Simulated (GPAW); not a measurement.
# How TiO2 (Rutile) absorbs and reflects light

Aim: the dielectric function of TiO2 (Rutile), and the optical constants that follow from it.

Main program and level: GPAW 26.7.0; DFT, PBE, plane-wave PAW (GPAW data sets), scalar-relativistic, RPA, optical limit.

## 1. Set-up

Symmetry: P4_2/mnm, No. 136, tetragonal system. Conventional cell: a = 4.500 Å, b = 4.500 Å, c = 2.957 Å, α = 90.00°, β = 90.00°, γ = 90.00°. Nearest to Ti lie 6 O at 1.93 to 1.94 Å. Nearest to O lie 3 Ti at 1.93 to 1.94 Å. Farther neighbours and most contacts between anions are not listed.

## 2. Ground state

The self-consistent density comes first; it also tells whether there is a gap, which decides the occupations and the need for a Drude term.

This step: DFT, PBE, plane-wave PAW (GPAW data sets), scalar-relativistic, ground state (GPAW 26.7.0).

The input, gs.py:

```python
from ase import Atoms
from ase.dft.bandgap import bandgap
from gpaw import GPAW, PW, FermiDirac

atoms = Atoms(['Ti', 'Ti', 'O', 'O', 'O', 'O'],
              cell=[[4.500356000000, 0.000000000000, 0.000000000000],
                    [0.000000000000, 4.500356000000, 0.000000000000],
                    [0.000000000000, 0.000000000000, 2.957400000000]],
              scaled_positions=[[0.500000000000, 0.500000000000, 0.500000000000],
                                [0.000000000000, 0.000000000000, 0.000000000000],
                                [0.804960000000, 0.195040000000, 0.500000000000],
                                [0.695040000000, 0.695040000000, 0.000000000000],
                                [0.195040000000, 0.804960000000, 0.500000000000],
                                [0.304960000000, 0.304960000000, 0.000000000000]],
              pbc=[True, True, True])
atoms.calc = GPAW(mode=PW(550), xc='PBE', kpts={'size': (5, 5, 8), 'gamma': True},
                  occupations=FermiDirac(0.05), maxiter=150, txt='gs.txt')
print('energy (eV)', atoms.get_potential_energy())
print('Fermi level (eV)', atoms.calc.get_fermi_level())
print('valence electrons', atoms.calc.get_number_of_electrons())
print('gap (eV)', bandgap(atoms.calc, output=None)[0])
print('direct gap (eV)', bandgap(atoms.calc, direct=True, output=None)[0])
atoms.calc.write('gs.gpw')
```

The run is started by

```console
$ OMP_NUM_THREADS=1 python gs.py
```

Numbers of over 12 decimals in the logs are rounded to 6 here.

Log:

```text
__  _  _
 | _ |_)|_||  |
 |__||  | ||/\| - 26.7.0

Versions:
  Python: 3.12.14
  ASE:    3.29.0
  Numpy:  2.5.5
  Scipy:  1.18.1
  Libxc:  7.0.0

Input parameters:
  mode=PW(ecut=550.0),
  kpts=MonkhorstPack(size=(5, 5, 8), gamma=True),
  maxiter=150,
  occupations=Occupations(name='fermi-dirac', width=0.05, fixmagmom=False),
  xc=XC(name='PBE')

Diagonalizing LCAO Hamiltonian
Converting LCAO to pw mode
    .----------.
   /|          |
  / |          |
 *  | O Ti     |
 |  .-----O----.
 | /       O  /
 |/  O       /
 Ti---------*

Atoms  # Å, Bohr magnetons
|   | symbol |        x |        y |        z |    initial magnetic moments |
| 0 |     Ti | 2.250178 | 2.250178 | 1.478700 | ( 0.0000,  0.0000,  0.0000) |
| 1 |     Ti | 0.000000 | 0.000000 | 0.000000 | ( 0.0000,  0.0000,  0.0000) |
| 2 |      O | 3.622607 | 0.877749 | 1.478700 | ( 0.0000,  0.0000,  0.0000) |
| 3 |      O | 3.127927 | 3.127927 | 0.000000 | ( 0.0000,  0.0000,  0.0000) |
| 4 |      O | 0.877749 | 3.622607 | 1.478700 | ( 0.0000,  0.0000,  0.0000) |
| 5 |      O | 1.372429 | 1.372429 | 0.000000 | ( 0.0000,  0.0000,  0.0000) |

Unit cell  # Å
| periodic |        x |        y |        z |  lengths |    angles |
|      yes | 4.500356 | 0.000000 | 0.000000 | 4.500356 | 90.000000 |
|      yes | 0.000000 | 4.500356 | 0.000000 | 4.500356 | 90.000000 |
|      yes | 0.000000 | 0.000000 | 2.957400 | 2.957400 | 90.000000 |

Number of symmetries: 8
Symmetry operations  # r_c * U_cc + t_c -> r_c
|   | kind |            matrix            |
| 0 |  E   |  1, 0, 0,  0, 1, 0,  0, 0, 1 |
| 1 |  σ   |  1, 0, 0,  0, 1, 0,  0, 0,-1 |
| 2 |  σ   |  0, 1, 0,  1, 0, 0,  0, 0, 1 |
| 3 |  C2  |  0, 1, 0,  1, 0, 0,  0, 0,-1 |
| 4 |  σ   |  0,-1, 0, -1, 0, 0,  0, 0, 1 |
| 5 |  C2  |  0,-1, 0, -1, 0, 0,  0, 0,-1 |
| 6 |  C2  | -1, 0, 0,  0,-1, 0,  0, 0, 1 |
| 7 |  i   | -1, 0, 0,  0,-1, 0,  0, 0,-1 |

BZ-sampling:
  Number of BZ points: 200
  Number of IBZ points: 45

  Monkhorst-Pack size: [5, 5, 8]
  Monkhorst-Pack shift: [0.0, 0.0, 0.0625]

K-points  # in reciprocal-cell coordinates
|     |                                coordinates |     weight |
|   0 | (  0.00000000,   0.00000000,   0.00000000) | 0.00500000 |
|   1 | (  0.00000000,   0.00000000,   0.12500000) | 0.01000000 |
|   2 | (  0.00000000,   0.00000000,   0.25000000) | 0.01000000 |
|   3 | (  0.00000000,   0.00000000,   0.37500000) | 0.01000000 |
|   4 | (  0.00000000,   0.00000000,   0.50000000) | 0.00500000 |
|   5 | (  0.20000000,  -0.20000000,   0.00000000) | 0.01000000 |
|   6 | (  0.20000000,  -0.20000000,   0.12500000) | 0.02000000 |
|   7 | (  0.20000000,  -0.20000000,   0.25000000) | 0.02000000 |
|   8 | (  0.20000000,  -0.20000000,   0.37500000) | 0.02000000 |
|   9 | (  0.20000000,  -0.20000000,   0.50000000) | 0.01000000 |
| ... |                                            |            |
|  44 | (  0.40000000,   0.40000000,   0.50000000) | 0.01000000 |

Plane wave coefficients: 1772
Cutoff: 550.0 eV

Spin-components: 1 (collinear spins)
Bands:           33
Projectors:      32
Spin-degeneracy: 2
Datatype:        complex128

Parallelization:
  kpt:    1
  domain: 1
  band:   1

Density:
  Valence electrons: 48.0
  Components: 1
  Grid points: [25 25 16]
  Charge: 0.0  # |e|

Potential:
  Grid points: [25 25 16]

species:
  Ti:
    name:    Titanium
    id:
    Z:       22.0
    valence: 12
    core:    10
    charge:  0.0  # [|e|]
    compensation charges:
      type: gauss
      rc: 0.38  # [Å]
      lmax: 2
    cutoffs:
      filter: 2.23  # [Å]
      core: 1.02  # [Å]
    projectors
    | kind |    occ | energy [eV] | rcut [Å] |
    |   3s |  2.000 |     -62.623 |    1.270 |
    |   4s |  2.000 |      -4.466 |    1.270 |
    |   3p |  6.000 |     -38.862 |    1.058 |
    |   4p |  0.000 |      -1.466 |    1.058 |
    |   3d |  2.000 |      -4.258 |    1.058 |
    |    d |        |      22.953 |    1.058 |

    Using partial waves for Ti as LCAO basis

  O:
    name:    Oxygen
    id:
    Z:       8.0
    valence: 6
    core:    2
    charge:  0.0  # [|e|]
    compensation charges:
      type: gauss
      rc: 0.21  # [Å]
      lmax: 2
    cutoffs:
      filter: 1.17  # [Å]
      core: 0.83  # [Å]
    projectors
    | kind |    occ | energy [eV] | rcut [Å] |
    |   2s |  2.000 |     -23.961 |    0.688 |
    |   2p |  4.000 |      -9.029 |    0.598 |
    |    s |        |       3.251 |    0.688 |
    |    p |        |      18.182 |    0.598 |
    |    d |        |       0.000 |    0.619 |

    Using partial waves for O as LCAO basis

Reference energy: -54611.437768  # eV

eigensolver:
  PPCG
  Converge bands: occupied
  niter=2

density mixing:
  MSR1-Mixer
  Pratt-step length: 0.05
  Maximum mixing coefficient: 0.75
  Old densities: 10
  SVD Regularization: 0.005
  Good broyden scale: 1.0
  Trust region scale: 1.0
  Backstep threshold: 4.0
  History deletion threshold: 6.0
  Fourier metric: weight=20.0, sigma=0.015

occupation numbers:
  Fermi-Dirac:
    width: 0.0500  # eV

poisson solver:
  ecut: 4400.0  # eV

xc functional:
  name: PBE with 2 nearest neighbor stencil

convergence criteria:
- Maximum [total energy] change in last 3 cyles: 0.0005 eV / valence electron
- Maximum integral of absolute [dens]ity change: 0.0001 electrons / valence electron
- Maximum integral of absolute [eigenst]ate change: 4e-08 eV^2 / valence electron
maximum number of iterations: 150

SCF iterations
|iter     |      energy | eigst |  dens |
|iter:   1||  -60.222592 | -0.28 |       |
|iter:   2||  -57.308231 | -1.49 | -0.79 |
|iter:   3||  -51.705478 | +0.12 | -0.85 |
|iter:   4||  -51.214325 | -0.98 | -1.32 |
|iter:   5||  -51.190996 | -1.90 | -1.60 |
|iter:   6||  -51.186526 | -3.20 | -2.03 |
|iter:   7||  -51.186249c| -3.95 | -2.81 |
|iter:   8||  -51.186245c| -4.86 | -3.27 |
|iter:   9||  -51.186216c| -5.49 | -3.44 |
|iter:  10||  -51.186218c| -6.49 | -4.12c|
|iter:  11||  -51.186218c| -7.32 | -4.40c|
|iter:  12||  -51.186218c| -7.77c| -4.99c|

Converged in 12 steps
SCF loop duration: 45.746 s (3.812 s/step)
Energy contributions relative to reference atoms: (reference = -54611.437768)

Energy contributions:
  Kinetic:          67.550163
  Coulomb:         -73.252803
  Zero:              0.714253
  External:          0.000000
  Xc:              -46.197831
  Entropy:          -0.000000
  Spinorbit:         0.000000
  ----------------------------
  Free energy:     -51.186218
  Extrapolated:    -51.186218

dipole moment: (-14.510149, -14.510149, -26.137591)  # |e|*Ang

Fermi level: 7.087
Eigenvalues  # (at kpt = [0.000, 0.000, 0.000])
| band index |      eig [eV] | occ [0-2] |
|          0 |       -50.594 |     2.000 |
|        ... |               |           |
|         16 |         2.118 |     2.000 |
|         17 |         3.577 |     2.000 |
|         18 |         3.577 |     2.000 |
|         19 |         4.010 |     2.000 |
|         20 |         5.391 |     2.000 |
|         21 |         5.731 |     2.000 |
|         22 |         5.732 |     2.000 |
|         23 |         6.180 |     2.000 |
|         24 |         8.155 |     0.000 |
|         25 |         8.522 |     0.000 |
|         26 |         8.644 |     0.000 |
|         27 |         8.748 |     0.000 |
|         28 |         8.748 |     0.000 |
|         29 |        10.909 |     0.000 |
|         30 |        10.983 |     0.000 |
|         31 |        13.117 |     0.000 |
|         32 |        14.361 |     0.000 |

Gap: 1.976 eV
Transition (v -> c):
  (s=0, k=0, n=23, [0.00, 0.00, 0.00]) -> (s=0, k=0, n=24, [0.00, 0.00, 0.00])
No difference between direct/indirect transitions

--- standard output ---
energy (eV) -51.186218
Fermi level (eV) 7.087111
valence electrons 48.0
gap (eV) 1.975707
direct gap (eV) 1.975707
```

Wall time 52 s (1 thread of Arm Neoverse V1, shared host); peak memory 0.2 GiB.

Numbers from this step:

| Item | Value |
| --- | --- |
| energy | -51.1862 eV |
| Fermi energy | 7.087 eV |
| gap on the k-mesh | 1.976 eV |
| direct gap on the mesh | 1.976 eV |
| electrons | 48 |

There is a gap, 1.98 eV on this mesh (points off the mesh can give less), so no carriers' term is needed.

## 3. Bands for the response

At the fixed density, many empty bands are solved on the mesh of the response, since the spectrum sums over them.

This step: DFT, PBE, plane-wave PAW (GPAW data sets), scalar-relativistic, bands at fixed density (GPAW 26.7.0).

The input, nscf.py:

```python
from ase.dft.bandgap import bandgap
from gpaw import GPAW, FermiDirac

calc = GPAW('gs.gpw').fixed_density(kpts={'size': (6, 6, 10), 'gamma': True}, nbands=64, convergence={'bands': 58},
                                    occupations=FermiDirac(0.001), txt='nscf.txt')
print('gap (eV)', bandgap(calc, output=None)[0])
print('direct gap (eV)', bandgap(calc, direct=True, output=None)[0])
print('top band over the Fermi level (eV)', min(calc.get_eigenvalues(kpt=k)[57] for k in range(len(calc.get_ibz_k_points()))) - calc.get_fermi_level())
calc.write('full.gpw', mode='all')
```

The run is started by

```console
$ OMP_NUM_THREADS=1 python nscf.py
```

Log:

```text
Diagonalizing LCAO Hamiltonian
Converting LCAO to pw mode
convergence criteria:
- Maximum integral of absolute [eigenst]ate change: 4e-08 eV^2 / valence electron
maximum number of iterations: 150

SCF iterations
|iter     |      energy | eigst |  dens |
|iter:   1||             | +2.88 |       |
|iter:   2||             | +1.70 |       |
|iter:   3||             | +0.34 |       |
|iter:   4||             | -0.88 |       |
|iter:   5||             | -1.90 |       |
|iter:   6||             | -2.86 |       |
|iter:   7||             | -3.78 |       |
|iter:   8||             | -4.69 |       |
|iter:   9||             | -5.58 |       |
|iter:  10||             | -6.47 |       |
|iter:  11||             | -7.25 |       |
|iter:  12||             | -7.87c|       |
SCF steps: 12
  __  _  _
 | _ |_)|_||  |
 |__||  | ||/\| - 26.7.0

Versions:
  Python: 3.12.14
  ASE:    3.29.0
  Numpy:  2.5.5
  Scipy:  1.18.1
  Libxc:  7.0.0

Input parameters:
  mode=PW(ecut=550.0),
  convergence={'bands': 58},
  gpts=array([25, 25, 16]),
  kpts=MonkhorstPack(size=(6, 6, 10), gamma=True),
  maxiter=150,
  nbands=64,
  occupations=Occupations(name='fermi-dirac', width=0.001, fixmagmom=False),
  parallel={},
  xc=XC(name='PBE')

--- standard output ---
gap (eV) 1.975707
direct gap (eV) 1.975707
top band over the Fermi level (eV) 29.627680
```

It took 2.5 min on 1 thread; peak memory 0.34 GiB.

## 4. Spectrum

With the density converged, the vertical transitions are summed over the zone.

This step: DFT, PBE, plane-wave PAW (GPAW data sets), scalar-relativistic, RPA, optical limit (GPAW 26.7.0).

The input, df.py:

```python
from gpaw.response.df import DielectricFunction

df = DielectricFunction('full.gpw', frequencies={'type': 'nonlinear', 'domega0': 0.03, 'omega2': 8},
                        ecut=50,
                        eta=0.12,
                        nbands=58,
                        txt='df.txt')
for direction in ['x', 'z']:
    df.get_dielectric_function(xc='RPA', direction=direction, filename=f'df_{direction}.csv')
```

The run is started by

```console
$ OMP_NUM_THREADS=1 python df.py
```

Log:

```text
Using integrator: PointIntegrator
NonLinearFrequencyDescriptor(from 0.000 to 90.926 eV, 532 points)
Nonperiodic BCs:  [False False False]
Using integrator: PointIntegrator
NonLinearFrequencyDescriptor(from 0.000 to 90.926 eV, 532 points)
Nonperiodic BCs:  [False False False]

Calculating chi0 body with:
    Ground state adapter containing:
    Number of spins: 1
    Number of kpoints: 360
    Number of irreducible kpoints: 78
    Number of completely occupied states: 24
    Number of partially occupied states: 24

    Linear response parametrization:
    q_c: [0.0, 0.0, 0.0]
    Number of frequency points: 532
    Planewave cutoff: 50.0
    Number of bands: 58
    Number of planewaves: 47
    Broadening (eta): 0.12

Integrating chi0 body.

Symmetries of q_c:
    Direct symmetries (Uq -> q): 8
    Indirect symmetries (TUq -> q): 0
In total 8 allowed symmetries.

78 groups of equivalent kpoints. 78.333333% reduction.

Integral kind: spectral function

Calculating chi0 optical extensions with:
    Ground state adapter containing:
    Number of spins: 1
    Number of kpoints: 360
    Number of irreducible kpoints: 78
    Number of completely occupied states: 24
    Number of partially occupied states: 24

    Linear response parametrization:
    Number of frequency points: 532
    Planewave cutoff: 50.0
    Number of bands: 58
    Number of planewaves: 47
    Broadening (eta): 0.12
Integrating chi0 head and wings.

Symmetries of q_c:
    Direct symmetries (Uq -> q): 8
    Indirect symmetries (TUq -> q): 0
In total 8 allowed symmetries.

78 groups of equivalent kpoints. 78.333333% reduction.

Integral kind: spectral function wings
```

Elapsed: 27 s, on 1 thread; peak memory 0.29 GiB.

Numbers from this step:

* electronic dielectric constant ε∞, mean over x, y and z (by symmetry where fewer were run): 6.926

Sum at mesh points, not converged in k; values under the direct gap are tails of Lorentzian lines. The Im ε by photon energy; read off at these points:

```csv
photon energy (eV),E ∥ x,E ∥ z
0.000,0,0
0.250,0.0154,0.0184
0.500,0.0317,0.0377
0.750,0.0499,0.0594
1.000,0.0714,0.0849
1.250,0.0981,0.117
1.500,0.134,0.159
1.750,0.186,0.221
2.000,0.271,0.322
2.250,0.462,0.522
2.500,0.823,1.11
2.750,2.20,3.16
3.000,5.65,6.65
3.139,7.86,8.48
3.250,7.51,8.47
3.500,7.54,7.49
3.750,7.27,9.67
3.936,7.51,11.0
4.000,7.83,10.7
4.068,8.02,9.97
4.250,7.59,8.97
4.500,7.34,6.92
4.750,7.72,6.93
5.000,6.02,6.09
5.250,5.22,5.06
5.500,4.04,3.95
5.750,3.55,4.97
6.000,3.25,4.52
6.250,3.10,3.98
6.500,3.27,5.09
6.750,3.86,4.81
7.000,3.68,5.55
7.250,4.81,6.38
7.500,5.55,9.25
7.750,5.49,12.6
7.907,5.91,11.0
8.000,5.47,9.52
8.250,5.16,7.15
8.500,4.38,6.44
8.750,3.53,5.36
9.000,3.17,5.12
9.250,2.38,3.65
9.500,1.84,3.08
9.750,1.88,3.06
10.000,1.64,2.06
10.250,1.73,1.80
10.500,1.52,1.49
10.750,1.53,1.24
11.000,1.31,1.06
11.250,1.19,0.981
11.500,1.21,0.793
11.750,1.22,0.693
12.000,1.30,0.613
12.250,1.24,0.549
12.500,1.23,0.617
12.750,1.12,0.712
13.000,1.30,0.830
13.250,1.68,0.750
13.425,1.82,0.838
13.500,1.72,0.806
13.750,1.44,0.613
```

Sum at mesh points, not converged in k. The reflectivity at normal incidence by photon energy; read off at these points:

```csv
photon energy (eV),E ∥ x (%),E ∥ z (%)
0.00,19.3,21.9
0.50,19.4,22.1
1.00,20.0,22.7
1.50,21.0,23.8
2.00,22.9,25.8
2.50,26.5,29.8
3.00,33.8,36.1
3.50,31.6,32.7
3.94,31.0,37.9
4.00,31.6,37.7
4.50,31.0,30.7
4.84,33.9,30.8
5.00,31.2,28.9
5.50,23.9,19.8
6.00,17.5,22.4
6.50,16.9,24.0
7.00,18.7,25.7
7.50,26.7,34.7
8.00,31.7,48.2
8.50,32.3,45.5
8.70,36.0,46.0
9.00,34.1,48.4
9.22,36.3,52.1
9.50,27.8,46.7
9.89,22.1,54.0
10.00,19.3,53.2
10.50,16.2,50.6
11.00,14.0,45.3
11.50,9.60,41.9
12.00,8.38,28.9
12.50,7.94,10.5
13.00,6.51,8.10
13.50,12.6,6.86
13.69,12.9,4.76
```

Sum at mesh points, not converged in k; values under the direct gap are tails of Lorentzian lines. The Im ε, E ∥ x by photon energy; read off at these points:

```csv
photon energy (eV),without local fields,with local fields
0.00,0,0
0.50,0.0331,0.0317
1.00,0.0745,0.0714
1.50,0.140,0.134
2.00,0.287,0.271
2.50,0.886,0.823
3.00,6.14,5.65
3.14,8.40,7.86
3.50,8.15,7.54
4.00,8.04,7.83
4.07,8.19,8.02
4.50,7.27,7.34
5.00,5.76,6.02
5.50,3.77,4.04
6.00,3.08,3.25
6.50,3.34,3.27
7.00,3.85,3.68
7.50,5.91,5.55
7.91,6.14,5.90
8.00,5.69,5.47
8.50,4.48,4.38
9.00,2.95,3.17
9.50,1.72,1.84
10.00,1.51,1.64
10.50,1.30,1.52
11.00,1.20,1.31
11.50,1.07,1.21
12.00,1.27,1.30
12.50,1.36,1.23
13.00,1.50,1.30
13.34,2.06,1.82
13.50,1.88,1.72
```

The loss function −Im 1/ε at q → 0 has structure finer than the step of the table below, so its rows give means over 0.5 eV, whole bins alone (the curve runs from 0 to 14.0 eV). Peaks (eV: height): E ∥ x 5.66: 0.248, 11.25: 0.763; E ∥ z 12.26: 1.83.

Sum at mesh points, not converged in k; values under the direct gap are tails of Lorentzian lines. Loss function −Im 1/ε at q → 0 against energy loss; means over each step:

```csv
energy loss (eV),E ∥ x,E ∥ z
0.5,7.2e-4,6.4e-4
1.0,0.00153,0.00135
1.5,0.00256,0.00225
2.0,0.00434,0.00373
2.5,0.00961,0.00946
3.0,0.0345,0.0314
3.5,0.0700,0.0551
4.0,0.0881,0.0776
4.5,0.111,0.119
5.0,0.156,0.146
5.5,0.230,0.160
6.0,0.238,0.149
6.5,0.189,0.122
7.0,0.165,0.106
7.5,0.159,0.0800
8.0,0.182,0.1000
8.5,0.220,0.137
9.0,0.289,0.150
9.5,0.467,0.194
10.0,0.584,0.218
10.5,0.628,0.303
11.0,0.725,0.460
11.5,0.694,0.754
12.0,0.595,1.43
12.5,0.595,1.41
13.0,0.454,0.956
13.5,0.523,0.879
```

Optical constants at common wavelengths, from n + ik = √ε:

```csv
wavelength (nm),n x,k x,R (%) x,1/α x,n z,k z,R (%) z,1/α z
800,2.70,0.026,21.2,2.4 µm,2.92,0.029,24.0,2.2 µm
633,2.82,0.045,22.7,1.1 µm,3.05,0.049,25.6,1.0 µm
532,3.00,0.092,25.0,461 nm,3.25,0.099,28.1,430 nm
405,3.54,0.996,34.5,32 nm,3.72,1.062,36.4,30 nm
365,3.04,1.217,31.7,24 nm,3.18,1.239,33.1,23 nm
248,1.86,1.624,31.2,12 nm,2.04,1.495,28.9,13 nm
193,1.81,0.869,16.3,18 nm,2.30,1.072,23.6,14 nm
```

Below the direct gap, k and the depth come from the tails of the Lorentzian lines, not from transitions.

Rows near the edge hang on the gap, which this functional as a rule makes too small, and phonon-assisted absorption is left out.

## 5. Results

```
electronic dielectric constant ε∞, mean over x, y and z (by symmetry where fewer were run) (RPA) : 6.93
```

In words: At this level (PBE, RPA) TiO2 has a mean ε∞ = 6.93 and n = 2.60 at 1550 nm (E ∥ x). On the mesh the gap is 1.98 eV and the least direct gap 1.98 eV. Local fields change the static value along x from 6.73 to 6.57 (-2 %). The static values by axis are 6.57 (x), 7.63 (z). Excitons and phonon-assisted transitions are missing; PBE gaps are as a rule too small, which pulls the onset down and ε∞ up. The atoms keep their fractional positions in the strained cell; they aren't relaxed. In this version of GPAW the matrix elements of the optical limit are incomplete, which can lower ε − 1 by up to a tenth where first-row anions or d states rule, and shift it by more in d metals. The sum runs over mesh points 0.23 Å⁻¹ apart with no interpolation, so peaks are partly noise of the mesh and static values carry its error.

[Machine, clock and banner lines and Python warnings are left out of the logs.]

[Logs are printed without paths, hosts, clocks, repeated set-up lines and the standing remarks that a program may print on its own settings, such as how far it seeks lower states.]

[Hosts, paths, dates, database ids (printed as entryN), source tags and the programs' standing remarks are cut or masked in the printed files.]
